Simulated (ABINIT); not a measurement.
Related calculations, starting from Mg2Si (Fm-3m).

```
Mg Si
1.0
     0.00000    3.17500    3.17500
     3.17500    0.00000    3.17500
     3.17500    3.17500    0.00000
Mg Si
2 1
Direct
  0.25000 0.25000 0.25000
  0.75000 0.75000 0.75000
  0.00000 0.00000 0.00000
```

The cell and positions come from the Crystallography Open Database and are kept as given unless a step says otherwise.

G0W0 on PBE (4×4×4 mesh, Godby-Needs plasmon pole), bands and screening cutoff raised together. Program: ABINIT 10.8.3.

| run | 1000 / bands | G0W0 gap (eV) |
| --- | --- | --- |
| 813 bands, screening to 390.5 eV | 1.23 | 0.679 |
| 552 bands, screening to 300.4 eV | 1.812 | 0.673 |
| 242 bands, screening to 170.3 eV | 4.132 | 0.648 |
| 157 bands, screening to 125.2 eV | 6.369 | 0.613 |

**Question.** Fit the values against 1000 / bands by a straight line and predict the withheld run, 363 bands, screening to 225.3 eV (1000 / bands = 2.755). How good is the prediction?

Least squares: the means are x = 3.386 and y = 0.653 eV; Σ(x − x̄)(y − ȳ) = -0.2106 and Σ(x − x̄)² = 16.58, so the slope is -0.0127.

G0W0: 0.696 −0.01270 x eV, with an r.m.s. residual of 0.003 eV. It predicts 0.661 eV; the run gave 0.664 eV, a miss of +0.003 eV, 5 % of the range of the series. The prediction is good.

The intercept estimates the gap at the basis limit on this mesh.

Limits: not at the basis limit; mesh may overstate the screening; coarse k mesh.

Measured cost of this study's runs, whether or not they are used above (ABINIT, PBE, Mg2Si, 3 atoms, cutoff 38 Ha), all on 4 MPI ranks of Arm Neoverse V1, shared host:

| run | k-mesh | bands | screening cutoff | frequencies | wall time |
| --- | --- | --- | --- | --- | --- |
| SCF | 6×6×6 | – | – | – | 11 s |
| states at fixed density | 4×4×4 | 1182 | – | – | 2.8 min |
| screening | 4×4×4 | 157 | 4.6 Ha | plasmon pole | 41 s |
| G0W0 self-energy | 4×4×4 | 157 | 4.6 Ha | plasmon pole | 16 s |
| screening | 4×4×4 | 242 | 6.3 Ha | plasmon pole | 2.1 min |
| G0W0 self-energy | 4×4×4 | 242 | 6.3 Ha | plasmon pole | 61 s |
| screening | 4×4×4 | 363 | 8.3 Ha | plasmon pole | 4.7 min |
| G0W0 self-energy | 4×4×4 | 363 | 8.3 Ha | plasmon pole | 3.5 min |
| screening | 4×4×4 | 552 | 11 Ha | plasmon pole | 12 min |
| G0W0 self-energy | 4×4×4 | 552 | 11 Ha | plasmon pole | 10 min |
| screening | 4×4×4 | 813 | 14.3 Ha | plasmon pole | 33 min |
| G0W0 self-energy | 4×4×4 | 813 | 14.3 Ha | plasmon pole | 34 min |

Each time is that of one step. Some steps read the files of earlier runs, which need not all be listed here.

[Paths, hosts, dates, memory and timing lines, banners, echoed tables and standing remarks are left out of the program output.]

[Logs are printed without paths, hosts, clocks, repeated set-up lines and the standing remarks that a program may print on its own settings, such as how far it seeks lower states.]

[Runs of the session that timed out or met a known fault of the program may be left out.]

[Hosts, paths, dates, database ids (printed as entryN), source tags and the programs' standing remarks are cut or masked in the printed files.]

[G0W0 gaps are taken among the corrected bands and points alone; a level outside them can change the order at an edge.]

[Where the unnamed code stands beside ABINIT at settings called matched, ABINIT's density can come from a denser mesh and the files from another edition; pairs whose starting gaps differed by over 0.03 eV were left out, so agreement reads better than it is.]
